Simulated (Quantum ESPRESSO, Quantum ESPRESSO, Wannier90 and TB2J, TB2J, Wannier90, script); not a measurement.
# VSe: do exchange couplings predict the energies of magnetic orders?

How well do couplings taken about one state of VSe predict the energy of another order?

Main program and level: Quantum ESPRESSO, Wannier90 and TB2J; PBE with U = 3.2 eV on V, plane waves, collinear spins.

The database entry behind the starting cell is an old determination (1939), so it need not match the best structure at ambient conditions.

### 1. The starting structure

Symmetry: P6_3/mmc, No. 194, hexagonal system. The conventional cell has a = 3.582 Å, b = 3.582 Å, c = 5.992 Å, α = 90.00°, β = 90.00°, γ = 120.00°. Nearest to V lie 6 Se at 2.55 Å. Nearest to Se lie 6 V at 2.55 Å. Farther neighbours and most contacts between anions are not listed.

The cell is taken from the Crystallography Open Database. 

### 2. Self-consistent run

Isotropic couplings come from the two spin channels of a collinear state, so this run has no spin–orbit coupling. It also sets the energy scale for the windows.

Starting order: parallel moments.

Input file scf.in:

```
&control
  calculation = 'scf', prefix = 'w', outdir = './tmp', pseudo_dir = './pseudo'
/
&system
  ibrav = 0, nat = 4, ntyp = 2
  ecutwfc = 73
  occupations = 'smearing', smearing = 'fd', degauss = 0.003675
  nbnd = 41
  nspin = 2
  starting_magnetization(1) = 0.231
/
&electrons
  conv_thr = 1e-09, mixing_beta = 0.4, mixing_mode = 'plain', electron_maxstep = 100
/
CELL_PARAMETERS angstrom
 3.58200000 0.00000000 0.00000000
 -1.79100000 3.10210300 0.00000000
 0.00000000 0.00000000 5.99200000
ATOMIC_SPECIES
 V 1.0 V.upf
 Se 1.0 Se.upf
ATOMIC_POSITIONS crystal
 V 0.00000000 0.00000000 0.00000000
 V 0.00000000 0.00000000 0.50000000
 Se 0.33333333 0.66666667 0.25000000
 Se 0.66666667 0.33333333 0.75000000
K_POINTS automatic
 7 7 4 0 0 0
HUBBARD ortho-atomic
 U V-3d 3.2
```

Launch:

```bash
$ OMP_NUM_THREADS=1 mpirun -n 4 pw.x -nk 4 -in scf.in > scf.out
```

Numbers of over 12 decimals in the logs are rounded to 6 here.

Log:

```text
[excerpt: banner, timings and solver notes left out]
Program PWSCF v.7.5 starts
     bravais-lattice index     =            0
     lattice parameter (alat)  =       6.7690  a.u.
     unit-cell volume          =     449.3143 (a.u.)^3
     number of atoms/cell      =            4
     number of atomic types    =            2
     number of electrons       =        58.00
     number of Kohn-Sham states=           41
     kinetic-energy cutoff     =      73.0000  Ry
     charge density cutoff     =     292.0000  Ry
     scf convergence threshold =      1.0E-09
     mixing beta               =       0.4000
     number of iterations used =            8  plain     mixing
     Exchange-correlation= PBE
                           (   1   4   3   4   0   0   0)
     Hubbard projectors: ortho-atomic
     Hubbard parameters of DFT+U (Dudarev formulation) in eV:
     U(V-3d) =  3.2000
     Internal variables: lda_plus_u =T, lda_plus_u_kind = 0
     Internal variables: orbital_resolved =F, hub_pot_fix =F, apply_U = F
     celldm(1)=   6.768999  celldm(2)=   0.000000  celldm(3)=   0.000000
     celldm(4)=   0.000000  celldm(5)=   0.000000  celldm(6)=   0.000000
     crystal axes: (cart. coord. in units of alat)
               a(1) = (   1.000000   0.000000   0.000000 )
               a(2) = (  -0.500000   0.866025   0.000000 )
               a(3) = (   0.000000   0.000000   1.672808 )
     reciprocal axes: (cart. coord. in units 2 pi/alat)
               b(1) = (  1.000000  0.577350 -0.000000 )
               b(2) = (  0.000000  1.154701  0.000000 )
               b(3) = (  0.000000 -0.000000  0.597797 )
     PseudoPot. # 1 for V  read from file:
     ./pseudo/V.upf
     Pseudo is Norm-conserving + core correction, Zval = 13.0
     Generated using ONCVPSP code by D. R. Hamann
     PseudoPot. # 2 for Se read from file:
     ./pseudo/Se.upf
     Pseudo is Norm-conserving + core correction, Zval = 16.0
     Generated using ONCVPSP code by D. R. Hamann
     atomic species   valence    mass     pseudopotential
     V                13.00     1.00000     V ( 1.00)
     Se               16.00     1.00000     Se( 1.00)
     Starting magnetic structure
     atomic species   magnetization
     V               0.231
     Se              0.000
     24 Sym. Ops., with inversion, found (12 have fractional translation)
[... cut ...]
   -21.1027 -21.0962   1.2525   1.4364   8.9497   9.6860  10.0228  10.5609
    11.0764  11.1175  17.4413  17.6903  17.9420  18.0136  18.3593  18.6225
    19.5451  19.5795  19.6336  19.8717  21.2935  23.6188  23.7671  23.9005
    24.4695
          k = 0.2857 0.4949 0.1494 (  4727 PWs)   bands (ev):
   -47.2042 -47.1926 -33.2573 -33.2569 -33.2563 -33.2562 -33.2512 -33.2504
   -33.2503 -33.2502 -33.2447 -33.2447 -21.2575 -21.1412 -21.1267 -21.1237
   -21.1196 -21.1067   1.2831   1.4135   9.0235   9.3727   9.9478  10.7787
    11.0331  11.3583  17.3364  17.5118  17.8356  18.2758  18.5750  18.8496
    19.4982  19.6148  19.8810  19.9020  21.3610  21.9810  22.9185  23.8869
    24.1681
          k = 0.2857 0.4949-0.2989 (  4732 PWs)   bands (ev):
   -47.1990 -47.1990 -33.2571 -33.2571 -33.2567 -33.2567 -33.2509 -33.2509
   -33.2503 -33.2503 -33.2448 -33.2448 -21.1903 -21.1903 -21.1303 -21.1303
   -21.1167 -21.1167   1.3521   1.3521   9.1207   9.1207  10.2249  10.2249
    11.4714  11.4714  17.2245  17.2245  18.2979  18.2979  18.8527  18.8527
    19.3187  19.3187  20.3225  20.3225  21.3206  21.3206  22.6400  22.6400
    24.6780
     the Fermi energy is    15.1177 ev
!    total energy              =    -780.06381627 Ry
     estimated scf accuracy    <          9.5E-10 Ry
     smearing contrib. (-TS)   =      -0.00000014 Ry
     internal energy E=F+TS    =    -780.06381613 Ry
     The total energy is F=E-TS. E is the sum of the following terms:
     one-electron contribution =    -329.61862884 Ry
     hartree contribution      =     188.91353443 Ry
     xc contribution           =    -143.57774091 Ry
     ewald contribution        =    -495.97508081 Ry
     Hubbard energy            =       0.19410001 Ry
     total magnetization       =     6.00 Bohr mag/cell
     absolute magnetization    =     6.20 Bohr mag/cell
     convergence has been achieved in  13 iterations
     XML data file, charge density, pseudopotentials, collected wavefunctions
     Called by init_run:
     Called by electrons:
     Called by c_bands:
     Called by *egterg:
     Called by h_psi:
                                        0.00s GPU  (     649 calls)
     General routines
     Parallel routines
     Hubbard U routines
=------------------------------------------------------------------------------=
   JOB DONE.
=------------------------------------------------------------------------------=
=------------------------------------------------------------------------------=
   JOB DONE.
=------------------------------------------------------------------------------=
```

Elapsed: 44 s, on 4 MPI ranks of Intel Xeon Platinum 8375C at 2.90GHz (Ice Lake), shared host; 2.9 min of CPU time.

Read from the output:

```yaml
fermi_energy: 15.12 eV
magnetization: 6 μB
absolute_magnetization: 6.2 μB
```

Spin moment in the sphere by atom:

```csv
atom,spin moment in the sphere (μB)
V1,2.52
V2,2.52
Se3,-0.03
Se4,-0.03
```

The run ends ferromagnetic, in the typed pattern.

### 3. States on the Wannier mesh

This interface needs every point of a uniform mesh, without symmetry, and many empty states for the outer window.

Input file nscf.in:

```
&control
  calculation = 'nscf', prefix = 'w', outdir = './tmp', pseudo_dir = './pseudo', verbosity = 'low'
/
&system
  ibrav = 0, nat = 4, ntyp = 2
  ecutwfc = 73
  occupations = 'smearing', smearing = 'fd', degauss = 0.003675
  nbnd = 50
  nspin = 2
  starting_magnetization(1) = 0.231
  nosym = .true., noinv = .true.
/
&electrons
  conv_thr = 1e-09, mixing_beta = 0.4, mixing_mode = 'plain', electron_maxstep = 100, diago_full_acc = .true.
/
CELL_PARAMETERS angstrom
 3.58200000 0.00000000 0.00000000
 -1.79100000 3.10210300 0.00000000
 0.00000000 0.00000000 5.99200000
ATOMIC_SPECIES
 V 1.0 V.upf
 Se 1.0 Se.upf
ATOMIC_POSITIONS crystal
 V 0.00000000 0.00000000 0.00000000
 V 0.00000000 0.00000000 0.50000000
 Se 0.33333333 0.66666667 0.25000000
 Se 0.66666667 0.33333333 0.75000000
K_POINTS crystal
75
 0.0000000000 0.0000000000 0.0000000000 0.01333333
 0.0000000000 0.0000000000 0.3333333333 0.01333333
 0.0000000000 0.0000000000 0.6666666667 0.01333333
 ... (the rest of the uniform mesh)
HUBBARD ortho-atomic
 U V-3d 3.2
```

Launch:

```bash
$ OMP_NUM_THREADS=1 mpirun -n 4 pw.x -nk 4 -in nscf.in > nscf.out
```

Log:

```text
[excerpt: banner, timings and solver notes left out]
[banner, memory and clock lines left out]
     bravais-lattice index     =            0
     lattice parameter (alat)  =       6.7690  a.u.
     unit-cell volume          =     449.3143 (a.u.)^3
     number of atoms/cell      =            4
     number of atomic types    =            2
     number of electrons       =        58.00
     number of Kohn-Sham states=           50
     kinetic-energy cutoff     =      73.0000  Ry
     charge density cutoff     =     292.0000  Ry
[...]
-0.000 -0.056 -0.000  0.000  0.072
     Number of occupied Hubbard levels =    7.6902
     Atomic wfc used for Hubbard projectors are orthogonalized
     Starting wfcs are   38 randomized atomic wfcs +   12 random wfcs
     Band Structure Calculation
     End of band structure calculation
     Number of k-points >= 100: set verbosity='high' to print the bands.
     the Fermi energy is    15.1241 ev
     (compare with:    15.1177 eV, computed in scf)
     XML data file, pseudopotentials, collected wavefunctions
                                        0.00s GPU  (    1495 calls)
     Hubbard U routines
     Hubbard U routines
```

It took 87 s on 4 MPI ranks; 5.8 min of CPU time.

### 4. The interface to Wannier90, spin up

Overlaps and projections are written for Wannier90; the same call with spin_component = 'down' serves the other channel.

Input file pw2wan.in:

```
&inputpp
  outdir = './tmp', prefix = 'w', seedname = 'w_up'
  write_mmn = .true., write_amn = .true., spin_component = 'up'
/
```

Launch:

```bash
$ OMP_NUM_THREADS=1 mpirun -n 4 pw2wannier90.x -in pw2wan.in > pw2wannier90_up.out
```

Log:

```text
[excerpt: banner, timings and solver notes left out]
[banner, memory and clock lines left out]
     Reading nscf_save data
     ./tmp/w.save/
     IMPORTANT: XC functional enforced from input :
     Exchange-correlation= PBE
                           (   1   4   3   4   0   0   0)
     Any further DFT definition will be discarded
     Please, verify this is what you really want
     Reading collected, re-writing distributed wavefunctions
      Spin CASE ( up )
  Wannier mode is: standalone
  -----------------
  *** Reading nnkp
  -----------------
[...]
[... cut ...]
    0.500005    0.288672    1.254606  1  2  1    1.000000
    0.500005    0.288672    1.254606  1  3  1    1.000000
  Reading data about k-point neighbours
  All neighbours are found
  Opening pp-files
  *** Compute  A projections
  Number of local k points =      150
  AMN calculated
  ---------------
  *** Compute  M
  ---------------
  Number of local k points =      150
  MMN calculated
  *** Orbital terms are not computed
  *** SHC terms are not computed
  ----------------
  *** Write bands
  ----------------
  *** Plot info is not printed
  *** Parity info is not printed
  ------------
  *** Stop pp
  ------------
     Internal routines:
     Internal routines:
```

The job ended after 18 s (4 MPI ranks).

### 5. Wannier90, spin up

The subspace is chosen for smoothness across the zone with the frozen states kept; with no localisation steps the functions are the projections of the trial orbitals on that subspace.

Input file w_up.win:

```
num_wann = 20
num_bands = 32
exclude_bands = 1-18
dis_win_max = 27.37
dis_froz_max = 18.12
dis_num_iter = 200
dis_conv_tol = 1e-7
dis_mix_ratio = 0.8
num_iter = 0
conv_tol = 1e-6
conv_window = 4
num_print_cycles = 50
guiding_centres = true
write_hr = true
write_xyz = true
begin projections
f=0.000000,0.000000,0.000000:s;d
f=0.000000,0.000000,0.500000:s;d
f=0.333333,0.666667,0.250000:s;p
f=0.666667,0.333333,0.750000:s;p
end projections
begin unit_cell_cart
ang
 3.58200000 0.00000000 0.00000000
 -1.79100000 3.10210300 0.00000000
 0.00000000 0.00000000 5.99200000
end unit_cell_cart
begin atoms_frac
V 0.00000000 0.00000000 0.00000000
V 0.00000000 0.00000000 0.50000000
Se 0.33333333 0.66666667 0.25000000
Se 0.66666667 0.33333333 0.75000000
end atoms_frac
mp_grid = 5 5 3
begin kpoints
 0.0000000000 0.0000000000 0.0000000000
 0.0000000000 0.0000000000 0.3333333333
 0.0000000000 0.0000000000 0.6666666667
 ... (the rest of the uniform mesh)
end kpoints
```

Launch:

```bash
$ OMP_NUM_THREADS=1 mpirun -n 4 wannier90.x w_up > wannier90_up.out
```

Log:

```text
[excerpt: banners, tables of k-points and intermediate centres left out]
                                    SYSTEM
                                    ------
                              Lattice Vectors (Ang)
                    a_1     3.582000   0.000000   0.000000
                    a_2    -1.791000   3.102103   0.000000
                    a_3     0.000000   0.000000   5.992000
                   Unit Cell Volume:      66.58150  (Ang^3)
                        Reciprocal-Space Vectors (Ang^-1)
                    b_1     1.754100   1.012730  -0.000000
[...]
 All done: wannier90 exiting
```

Wannier90's subspace iteration was stopped at its cap, which is common practice; the check of the interpolation is the first test of the model.

Numbers from this step:

```
gauge-invariant spread : 26.07 Å²
diagonal spread        : 3.421 Å²
off-diagonal spread    : 16.08 Å²
total spread           : 45.57 Å²
```

Interpolated by postw90 (geninterp) along a path through the zone, the model misses the run's bands near the Fermi energy by 25 meV r.m.s. (110 meV at most).

### 6. Wannier90, spin down

w_dn.win is the same file as w_up.win; the overlaps are those of the other spin channel.

Launch:

```bash
$ OMP_NUM_THREADS=1 mpirun -n 4 wannier90.x w_dn > wannier90_dn.out
```

Log:

```text
[excerpt: banners, tables of k-points and intermediate centres left out]
                                    SYSTEM
                                    ------
                              Lattice Vectors (Ang)
                    a_1     3.582000   0.000000   0.000000
                    a_2    -1.791000   3.102103   0.000000
                    a_3     0.000000   0.000000   5.992000
                   Unit Cell Volume:      66.58150  (Ang^3)
                        Reciprocal-Space Vectors (Ang^-1)
                    b_1     1.754100   1.012730  -0.000000
[...]
 All done: wannier90 exiting
```

Wannier90's subspace iteration was stopped at its cap, which is common practice; the check of the interpolation is the first test of the model.

Numbers from this step:

```yaml
gauge_invariant_spread: 25.65 Å²
diagonal_spread: 2.236 Å²
off_diagonal_spread: 16.74 Å²
total_spread: 44.62 Å²
```

Interpolated by postw90 (geninterp) along a path through the zone, the model misses the run's bands near the Fermi energy by 38 meV r.m.s. (144 meV at most).

### 7. Couplings by TB2J, mesh 7×7×5

TB2J builds Green's functions from the two spin models and rotates the on-site exchange splitting of each magnetic atom.

Launch:

```bash
$ OMP_NUM_THREADS=1 wann2J.py --posfile POSCAR --efermi 15.1177 --kmesh 7 7 5 --elements V --prefix_up w_up --prefix_down w_dn --emin -16.9 --nz 60 --rcut 8 --np 1 --output_path TB2J_results > tb2j.out
```

Log:

```text
TB2J version 0.9.22
Copyright (C) 2018-2026  TB2J group.
This software is distributed with the 2-Clause BSD License, without any warranty. For more details, see the LICENSE file delivered with this software.
Reading atomic structure from file ./POSCAR.
Reading Wannier90 hamiltonian: spin up.
Reading Wannier90 hamiltonian: spin down.
Starting to calculate exchange.
Using CPU for calculation.
starting to prepare eigenvalues and eigenvectors for 245 k-points...
Finished preparing eigenvalues and eigenvectors.
starting to prepare eigenvalues and eigenvectors for 245 k-points...
Finished preparing eigenvalues and eigenvectors.
A gap is found at -16.172803, set emin to it.
Green's function Calculation started.
All calculation finished. The results are in TB2J_results directory.
```

The first shells (meV; mean, least and largest); the sums below use all pairs:

```csv
pair,distance (Å),pairs,mean,least,largest
V-V,2.996,4,-60.5,-60.5,-60.4
V-V,3.582,12,-15.7,-16.0,-15.2
V-V,4.670,24,1.95,1.34,2.75
V-V,5.992,4,3.25,3.24,3.27
V-V,6.204,12,0.449,0.394,0.517
V-V,6.890,24,-0.212,-0.262,-0.146
V-V,6.981,24,0.374,0.313,0.417
V-V,7.164,12,-0.348,-0.364,-0.330
```

(Part 1 of 2 ends here.)

[Logs and program files are shortened in this print: banners, set-up blocks, solver, clock and traceback lines can be left out without a mark of their own.]

[Logs are printed without paths, hosts, clocks, repeated set-up lines and the standing remarks that a program may print on its own settings, such as how far it seeks lower states.]

[Hosts, paths, dates, database ids (printed as entryN), source tags and the programs' standing remarks are cut or masked in the printed files.]

[Where a cell is said to come from a database of computed structures, the database is the Materials Project.]

[Lattice constants of own cells that a recipe calls measured were typed without a cited source.]
